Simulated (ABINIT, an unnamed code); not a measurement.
# SrCl2 (Fm-3m): response to strain, field and displacements, part 2 of 3

How stiff is SrCl2 (Fm-3m), and how do its ions respond?

ABINIT 10.8.3; DFT LDA, scalar-relativistic, plane waves, PseudoDojo norm-conserving pseudopotentials.

So far. Step 3 (Relaxing the cell and atoms): The volume changes by -7.4 % in this run and stands -7.4 % from the first cell. The relaxed cell has a = 6.799 Å (conventional setting).

**6. Linear response at Γ**

The derivative of the wavefunctions by k comes first, since the response to a field is built on it; then the field and the displacements that symmetry doesn't supply are solved at q = 0. Strain perturbations add the elastic tensor; with an inversion centre the piezoelectric one vanishes.

It reads the wavefunctions written in step 4.

Input file dfpt_gamma.abi:

```
ndtset 2

# common to the responses
getwfk_filepath "gso_WFK"
kptopt 2
nqpt 1
qpt 0.0 0.0 0.0
asr 0
chneut 0

# d/dk
rfelfd1 2
rfdir1 1 1 1
iscf1 -3
tolwfr1 1.0d-20

# displacements, field, strain
rfphon2 1
rfatpol2 1 3
rfdir2 1 1 1
rfelfd2 3
getddk2 1
rfstrs2 3
tolvrs2 1.0d-10
prtwf2 0

# basis, mesh and filling
ecut 35.0
ecutsm 3.0
ngkpt 4 4 4
nshiftk 4
shiftk 
    0.5 0.5 0.5
    0.5 0.0 0.0
    0.0 0.5 0.0
    0.0 0.0 0.5
istwfk *1
occopt 1
nband 12
nstep 100
diemac 9.0
prtebands 0
prtgsr 0
useylm 1

# cell and atoms
acell 3*1.0 Angstrom
rprim 
    -3.399518845 0.0 3.399518845
    0.0 3.399518845 3.399518845
    -3.399518845 3.399518845 0.0
ntypat 2
znucl 38 17
natom 3
typat 1 2 2
xred 
    0.0 0.0 0.0
    0.75 0.75 0.75
    0.25 0.25 0.25
pp_dirpath "./pseudo"
pseudos "Sr.upf, Cl.upf"
```

On the command line:

```console
$ OMP_NUM_THREADS=1 mpirun -n 4 abinit dfpt_gamma.abi > dfpt_gamma.log
```

Numbers of over 12 decimals in the logs are rounded to 6 here.

dfpt_gamma.abo, the main output file:

```text
[banners, grids, parts of the stress and lines that vanish by symmetry left out]
- input  file    -> dfpt_gamma.abi
- output file    -> dfpt_gamma.abo
- root for input  files -> dfpt_gammai
[...]
DATASET    1 : space group Fm -3 m (#225); Bravais cF (face-center cubic)
[...]
nfft =      125000          nkpt =         128
[...]
DATASET    2 : space group Fm -3 m (#225); Bravais cF (face-center cubic)
[...]
nfft =      125000          nkpt =         128
[...]
== DATASET  1 ==================================================================
[...]
cutoff_energies: {ecut:  35.0, pawecutdg:  -1.0, }
[...]
- 17.00000   7.00000  180309                  znucl, zion, pspdat
[...]
Perturbation : derivative vs k along direction   1
[...]
-ETOT  1  -16.399046623245     -1.640E+01 5.451E-02 0.000E+00
 ETOT  2  -16.429510221872     -3.046E-02 1.905E-04 0.000E+00
 ETOT  3  -16.429630597501     -1.204E-04 1.225E-06 0.000E+00
 ETOT  4  -16.429631249416     -6.519E-07 8.742E-09 0.000E+00
 ETOT  5  -16.429631253398     -3.983E-09 1.077E-10 0.000E+00
[...]
At SCF step   10   max residual=  9.96E-21 < tolwfr=  1.00E-20 =>converged.
[...]
Perturbation : derivative vs k along direction   2
[...]
-ETOT  1  -16.399046622994     -1.640E+01 5.451E-02 0.000E+00
[...]
At SCF step   10   max residual=  9.96E-21 < tolwfr=  1.00E-20 =>converged.
[...]
Perturbation : derivative vs k along direction   3
[...]
-ETOT  1  -16.399046622742     -1.640E+01 5.451E-02 0.000E+00
[...]
At SCF step   10   max residual=  9.96E-21 < tolwfr=  1.00E-20 =>converged.
[...]
1        1       1.3476490332   -0.0000000000
     1        2      -0.6738245166    0.0000000000
     1        3      -0.6738245166    0.0000000000
     2        1      -0.6738245166    0.0000000000
     2        2       1.3476490332    0.0000000000
     2        3       0.6738245166    0.0000000000
     3        1      -0.6738245166    0.0000000000
     3        2       0.6738245166    0.0000000000
     3        3       1.3476490332   -0.0000000000
[...]
== DATASET  2 ==================================================================
[...]
cutoff_energies: {ecut:  35.0, pawecutdg:  -1.0, }
[...]
Perturbation : displacement of atom   1   along direction   1
[...]
-ETOT  1   4.567229     -2.056E+03 1.221E+01 9.233E+02
[...]
At SCF step   10       vres2   =  9.66E-12 < tolvrs=  1.00E-10 =>converged.
[...]
Perturbation : displacement of atom   2   along direction   1
[...]
-ETOT  1   3.882232     -1.021E+03 1.508E+00 2.814E+03
[...]
At SCF step   11       vres2   =  1.98E-11 < tolvrs=  1.00E-10 =>converged.
[...]
Perturbation : homogeneous electric field along direction   1
[...]
-ETOT  1  -54.815364528852     -5.482E+01 4.563E-01 3.373E+04
[...]
At SCF step   11       vres2   =  2.61E-11 < tolvrs=  1.00E-10 =>converged.
[...]
-ETOT  1   11.620094299941     -4.342E+01 4.696E-01 3.292E+04
[...]
At SCF step   11       vres2   =  7.52E-12 < tolvrs=  1.00E-10 =>converged.
[...]
-ETOT  1   11.619555633310     -4.342E+01 4.696E-01 3.291E+04
[...]
-ETOT  1   11.620176493258     -4.342E+01 4.696E-01 3.292E+04
[...]
-ETOT  1   2.864448     -2.515E+01 6.697E-02 1.295E+04
[...]
-ETOT  1   2.862995     -2.515E+01 6.697E-02 1.295E+04
[...]
At SCF step   10       vres2   =  4.85E-13 < tolvrs=  1.00E-10 =>converged.
[...]
-ETOT  1   2.864492     -2.515E+01 6.697E-02 1.295E+04
[...]
ETOT  9  0.374893      1.386E-12 1.568E-15 1.523E-10
 ETOT 10  0.374893     -1.229E-12 8.355E-17 4.900E-13
 At SCF step   10       vres2   =  4.90E-13 < tolvrs=  1.00E-10 =>converged.
[...]
Dielectric tensor, in cartesian coordinates,
[...]
1    5   1    5         3.1285309775        -0.0000000000
   1    5   2    5        -0.0000000000        -0.0000000000
   1    5   3    5        -0.0000000000        -0.0000000000
   2    5   1    5        -0.0000000000        -0.0000000000
   2    5   2    5         3.1285309775        -0.0000000000
   2    5   3    5         0.0000000000        -0.0000000000
   3    5   1    5        -0.0000000000        -0.0000000000
   3    5   2    5         0.0000000000        -0.0000000000
   3    5   3    5         3.1285309775        -0.0000000000
  Effective charges, in cartesian coordinates,
[...]
1    1   1    5         2.4887807891         0.0000000000
   2    1   1    5        -0.0000000000         0.0000000000
   3    1   1    5         0.0000000000         0.0000000000
   1    2   1    5        -1.2437431664         0.0000000000
   2    2   1    5         0.0000000000         0.0000000000
[...]
Effective charges, in cartesian coordinates,
[...]
Rigid-atom elastic tensor , in cartesian coordinates,
[...]
Rigid-atom proper piezoelectric tensor, in cartesian coordinates,
[...]
2    5   2    7         0.0000000000         0.0000000000
   2    5   3    7         0.0000000000         0.0000000000
   3    5   1    6         0.0000000000         0.0000000000
   3    5   2    6         0.0000000000         0.0000000000
   3    5   3    6         0.0000000000         0.0000000000
   3    5   1    7         0.0000000000         0.0000000000
   3    5   2    7         0.0000000000         0.0000000000
   3    5   3    7         0.0000000000         0.0000000000
  Phonon wavevector (reduced coordinates) :  0.00000  0.00000  0.00000
 Phonon energies in Hartree :
[...]
Phonon frequencies in cm-1    :
-  1.000351E-01  1.000358E-01  1.000378E-01  1.553461E+02  1.553461E+02
-  1.553461E+02  1.915567E+02  1.915567E+02  1.915567E+02
  Phonon at Gamma, with non-analyticity in the
[...]
Phonon energies in Hartree :
[...]
Phonon frequencies in cm-1    :
-  1.000351E-01  1.000358E-01  1.044776E-01  1.553461E+02  1.553461E+02
-  1.915567E+02  1.915567E+02  1.915567E+02  2.361159E+02
  Phonon at Gamma, with non-analyticity in the
[...]
Phonon energies in Hartree :
[...]
Phonon frequencies in cm-1    :
-  1.000351E-01  1.000378E-01  1.044757E-01  1.553461E+02  1.553461E+02
-  1.915567E+02  1.915567E+02  1.915567E+02  2.361159E+02
  Phonon at Gamma, with non-analyticity in the
[...]
Phonon energies in Hartree :
[...]
Phonon frequencies in cm-1    :
-  1.000358E-01  1.000378E-01  1.044751E-01  1.553461E+02  1.553461E+02
-  1.915567E+02  1.915567E+02  1.915567E+02  2.361159E+02
[...]
fcart2     0.0000000000E+00  0.0000000000E+00  0.0000000000E+00
           strten2     0.0000000000E+00  0.0000000000E+00  0.0000000000E+00
================================================================================
```

Numbers from this step:

```yaml
miss_of_the_charge_sum_rule: 0.001294 e
largest_acoustic_frequency_at_the_zone_centre_before_the_sum_rule: 0.1 cm⁻¹
highest_optical_zone_centre_mode_no_lo_to_term: 191.6 cm⁻¹
lowest_optical_zone_centre_mode: 155.3 cm⁻¹
mean_high_frequency_dielectric_constant: 3.128
largest_born_charge_in_size_third_of_the_trace: 2.489 e
```

Born charge (rows field, columns displacement), before the sum rule (e), principal values of the symmetric part by kind of site:

```tsv
atom	atoms with these values	low	middle	high	mean
Sr1	1	2.49	2.49	2.49	2.49
Cl2	2	-1.24	-1.24	-1.24	-1.24
```

In full for Cl2:

```
-1.24  0.00  0.00
 0.00 -1.24  0.00
 0.00  0.00 -1.24
```

High-frequency dielectric tensor:

```
3.13 0.00 0.00
0.00 3.13 0.00
0.00 0.00 3.13
```

The acoustic modes at Γ come out as far as 0.1 cm⁻¹ from zero, where they should vanish, a small numerical error; the Born charges miss their sum rule by 0.0013 e, which is good.

**7. Modes with the sum rule**

anaddb reads the merged derivatives, imposes the acoustic sum rule and charge neutrality, and adds the LO-TO term along chosen directions. Relaxed-ion constants follow from the clamped ones, the internal strain and the force constants.

Input file anaddb.abi:

```
ddb_filepath "gamma_DDB"
output_file "anaddb.abo"
outdata_prefix "anaddb"
asr 1
chneut 1
enunit 2
eivec 1
nph1l 1
qph1l 0.0 0.0 0.0 1.0
dieflag 3
nph2l 3
qph2l 
    1.0 0.0 0.0 0.0
    0.0 0.0 1.0 0.0
    1.0 1.0 1.0 0.0
elaflag 3
instrflag 1
```

Input file mrgddb.in:

```
gamma_DDB
merged
2
dfpt_gammao_DS2_DDB
gso_DDB
```

On the command line:

```console
$ mrgddb < mrgddb.in > mrgddb.log
$ OMP_NUM_THREADS=1 anaddb anaddb.abi > anaddb.log
```

anaddb.abo, the main output file:

```text
[banners, grids, parts of the stress and lines that vanish by symmetry left out]
-outvars_anaddb: echo values of input variables ----------------------

 Flags :
[...]
Dielectric Tensor and Effective Charges
[...]
Effective charge tensors after
[...]
Phonon wavevector (reduced coordinates) :  0.00000  0.00000  0.00000
 Phonon energies in Hartree :
[...]
Phonon energies in meV     :
-  0.000000E+00  0.000000E+00  0.000000E+00  1.926046E+01  1.926046E+01
-  1.926046E+01  2.375002E+01  2.375002E+01  2.375002E+01
 Phonon frequencies in cm-1    :
-  0.000000E+00  0.000000E+00  0.000000E+00  1.553461E+02  1.553461E+02
-  1.553461E+02  1.915568E+02  1.915568E+02  1.915568E+02
 Phonon frequencies in Thz     :
-  0.000000E+00  0.000000E+00  0.000000E+00  4.657158E+00  4.657158E+00
-  4.657158E+00  5.742728E+00  5.742728E+00  5.742728E+00
 Phonon energies in Kelvin  :
-  0.000000E+00  0.000000E+00  0.000000E+00  2.235083E+02  2.235083E+02
-  2.235083E+02  2.756075E+02  2.756075E+02  2.756075E+02
[...]
-  1  0.00000000E+00  0.00000000E+00 -1.86024680E-03
-     0.00000000E+00  0.00000000E+00  0.00000000E+00
-  2  0.00000000E+00  0.00000000E+00 -1.86024636E-03
-     0.00000000E+00  0.00000000E+00  0.00000000E+00
-  3  0.00000000E+00  0.00000000E+00 -1.86024636E-03
-     0.00000000E+00  0.00000000E+00  0.00000000E+00
[...]
-  1  0.00000000E+00  1.86024680E-03  0.00000000E+00
-     0.00000000E+00  0.00000000E+00  0.00000000E+00
-  2  0.00000000E+00  1.86024636E-03  0.00000000E+00
-     0.00000000E+00  0.00000000E+00  0.00000000E+00
-  3  0.00000000E+00  1.86024636E-03  0.00000000E+00
-     0.00000000E+00  0.00000000E+00  0.00000000E+00
[...]
-  1  1.86024680E-03  0.00000000E+00  0.00000000E+00
-     0.00000000E+00  0.00000000E+00  0.00000000E+00
-  2  1.86024636E-03  0.00000000E+00  0.00000000E+00
-     0.00000000E+00  0.00000000E+00  0.00000000E+00
-  3  1.86024636E-03  0.00000000E+00  0.00000000E+00
-     0.00000000E+00  0.00000000E+00  0.00000000E+00
[...]
-  1  0.00000000E+00  0.00000000E+00  1.67343364E-03
-     0.00000000E+00  0.00000000E+00  0.00000000E+00
[...]
-     0.00000000E+00  0.00000000E+00  0.00000000E+00
[...]
-     0.00000000E+00  0.00000000E+00  0.00000000E+00
[...]
-     0.00000000E+00  0.00000000E+00  0.00000000E+00
[...]
-     0.00000000E+00  0.00000000E+00  0.00000000E+00
[...]
-     1          0.000000     0.000000    -0.000000     0.000000
-     2          0.000000     0.000000     0.000000     0.000000
-     3          0.000000    -0.000000     0.000000     0.000000
-     4          0.000008     0.000033     2.763030     2.763030
-     5          0.000041    -2.763030     0.000033     2.763030
-     6          2.763030     0.000041    -0.000008     2.763030
-     7         -0.000000     0.000000    -0.000000     0.000000
-     8          0.000000     0.000000    -0.000000     0.000000
-     9         -0.000000    -0.000000    -0.000000     0.000000
[...]
-   1     Real    0.0000E+00  0.0000E+00  0.0000E+00  0.0000E+00  0.0000E+00  0.0000E+00  0.0000E+00
[...]
-   2     Real    0.0000E+00  0.0000E+00  0.0000E+00  0.0000E+00  0.0000E+00  0.0000E+00  0.0000E+00
[...]
-   3     Real    0.0000E+00  0.0000E+00  0.0000E+00  0.0000E+00  0.0000E+00  0.0000E+00  0.0000E+00
[...]
-   4     Real    0.0000E+00  1.2248E-14  8.6672E-05  0.0000E+00  2.4499E-10  1.0303E-09  8.6672E-05
[...]
-   5     Real    1.9286E-14  8.6672E-05  1.2248E-14 -1.2929E-09  1.5369E-14 -1.0303E-09  8.6672E-05
[...]
-   6     Real    8.6672E-05  1.9286E-14  0.0000E+00  1.2929E-09 -2.4501E-10  0.0000E+00  8.6672E-05
[...]
-   7     Real    0.0000E+00  0.0000E+00  0.0000E+00  0.0000E+00  0.0000E+00  0.0000E+00  0.0000E+00
[...]
-   8     Real    0.0000E+00  0.0000E+00  0.0000E+00  0.0000E+00  0.0000E+00  0.0000E+00  0.0000E+00
[...]
-   9     Real    0.0000E+00  0.0000E+00  0.0000E+00  0.0000E+00  0.0000E+00  0.0000E+00  0.0000E+00
[...]
Phonon at Gamma, with non-analyticity in the
[...]
Phonon energies in Hartree :
[...]
Phonon energies in meV     :
-  0.000000E+00  0.000000E+00  0.000000E+00  1.926046E+01  1.926046E+01
[...]
Phonon frequencies in cm-1    :
[...]
Phonon frequencies in Thz     :
[...]
Phonon energies in Kelvin  :
[...]
Phonon at Gamma, with non-analyticity in the
[...]
Phonon energies in Hartree :
[...]
Phonon energies in meV     :
-  0.000000E+00  0.000000E+00  0.000000E+00  1.926046E+01  1.926046E+01
[...]
Phonon frequencies in cm-1    :
-  0.000000E+00  0.000000E+00  0.000000E+00  1.553461E+02  1.553461E+02
[...]
Phonon frequencies in Thz     :
-  0.000000E+00  0.000000E+00  0.000000E+00  4.657158E+00  4.657158E+00
[...]
Phonon energies in Kelvin  :
-  0.000000E+00  0.000000E+00  0.000000E+00  2.235083E+02  2.235083E+02
[...]
-     0.00000000E+00  0.00000000E+00  0.00000000E+00
[...]
-     0.00000000E+00  0.00000000E+00  0.00000000E+00
[...]
Phonon at Gamma, with non-analyticity in the
[...]
Phonon energies in Hartree :
[...]
Phonon energies in meV     :
-  0.000000E+00  0.000000E+00  0.000000E+00  1.926046E+01  1.926046E+01
-  2.375002E+01  2.375002E+01  2.375002E+01  2.927654E+01
 Phonon frequencies in cm-1    :
-  0.000000E+00  0.000000E+00  0.000000E+00  1.553461E+02  1.553461E+02
-  1.915568E+02  1.915568E+02  1.915568E+02  2.361312E+02
 Phonon frequencies in Thz     :
-  0.000000E+00  0.000000E+00  0.000000E+00  4.657158E+00  4.657158E+00
-  5.742728E+00  5.742728E+00  5.742728E+00  7.079036E+00
 Phonon energies in Kelvin  :
-  0.000000E+00  0.000000E+00  0.000000E+00  2.235083E+02  2.235083E+02
-  2.756075E+02  2.756075E+02  2.756075E+02  3.397401E+02
[...]
-  1  2.12572336E-07  9.35740518E-07 -1.86024652E-03
-     0.00000000E+00  0.00000000E+00  0.00000000E+00
-  2  2.12489106E-07  9.35657116E-07 -1.86024616E-03
-     0.00000000E+00  0.00000000E+00  0.00000000E+00
[...]
-     0.00000000E+00  0.00000000E+00  0.00000000E+00
[...]
-     0.00000000E+00  0.00000000E+00  0.00000000E+00
[...]
-  2  2.78150787E-03  0.00000000E+00  0.00000000E+00
-     0.00000000E+00  0.00000000E+00  0.00000000E+00
-  3 -2.78150787E-03  0.00000000E+00  0.00000000E+00
-     0.00000000E+00  0.00000000E+00  0.00000000E+00
[...]
Direction                     Dielectric constant
[...]
Elastic Tensor (clamped ion) (unit:10^2GP):
[...]
Elastic Tensor (relaxed ion) (unit:10^2GP):
[...]
0.0000000  -0.0000000  -0.0000000   0.0000000   8.5924152   0.0000000
  -0.0000000  -0.0000000   0.0000000  -0.0000000   0.0000000   8.5924152
-
```

Read from the output:

```yaml
mean_static_dielectric_constant: 7.229
highest_mode_moved_by_the_lo_to_term: 236.1 cm⁻¹
```

No LO-TO term; unit eigenvectors of the mass-weighted matrix, from anaddb's displacements. The modes at Γ (shares of kinetic energy by element, %):

```tsv
mode	frequency (cm⁻¹)	symmetry	Sr %	Cl %
1	0.0	acoustic	55	45
2	0.0	acoustic	55	45
3	0.0	acoustic	55	45
4	155.3	T1u	45	55
5	155.3	T1u	45	55
6	155.3	T1u	45	55
7	191.6	T2g	0	100
8	191.6	T2g	0	100
9	191.6	T2g	0	100
```

Displacements in mode 4 (155.3 cm⁻¹), the largest set to 1:
```
Sr1  0.00  0.00  0.81
Cl2  0.00  0.00 -1.00
Cl3  0.00  0.00 -1.00
```

Displacements in mode 7 (191.6 cm⁻¹), the largest set to 1:
```
Sr1  0.00  0.00  0.00
Cl2  0.00  0.00 -1.00
Cl3  0.00  0.00  1.00
```

Trace of the oscillator strength, degenerate modes summed. Lines of the infrared spectrum (strongest = 100):

```tsv
position (cm⁻¹)	lines merged	IR intensity, relative
155	3	100
192	3	0.0
```

Static dielectric tensor (ions relaxed, fixed cell):

```
7.23 0.00 0.00
0.00 7.23 0.00
0.00 0.00 7.23
```

C, clamped ions (GPa):

```
81.88 25.25 25.25  0.00  0.00  0.00
25.25 81.88 25.25  0.00  0.00  0.00
25.25 25.25 81.88  0.00  0.00  0.00
 0.00  0.00  0.00 20.80  0.00  0.00
 0.00  0.00  0.00  0.00 20.80  0.00
 0.00  0.00  0.00  0.00  0.00 20.80
```

C, relaxed ions (GPa):

```
81.88 25.25 25.25  0.00  0.00  0.00
25.25 81.88 25.25  0.00  0.00  0.00
25.25 25.25 81.88  0.00  0.00  0.00
 0.00  0.00  0.00 11.64  0.00  0.00
 0.00  0.00  0.00  0.00 11.64  0.00
 0.00  0.00  0.00  0.00  0.00 11.64
```

The rule moves no optical mode by more than 0.1 cm⁻¹.

(Part 2 of 3 ends here.)

[Host names and launcher messages were left out of these logs when they were recorded.]

[Logs are printed without paths, hosts, clocks, repeated set-up lines and the standing remarks that a program may print on its own settings, such as how far it seeks lower states.]

[Hosts, paths, dates, database ids (printed as entryN), source tags and the programs' standing remarks are cut or masked in the printed files.]
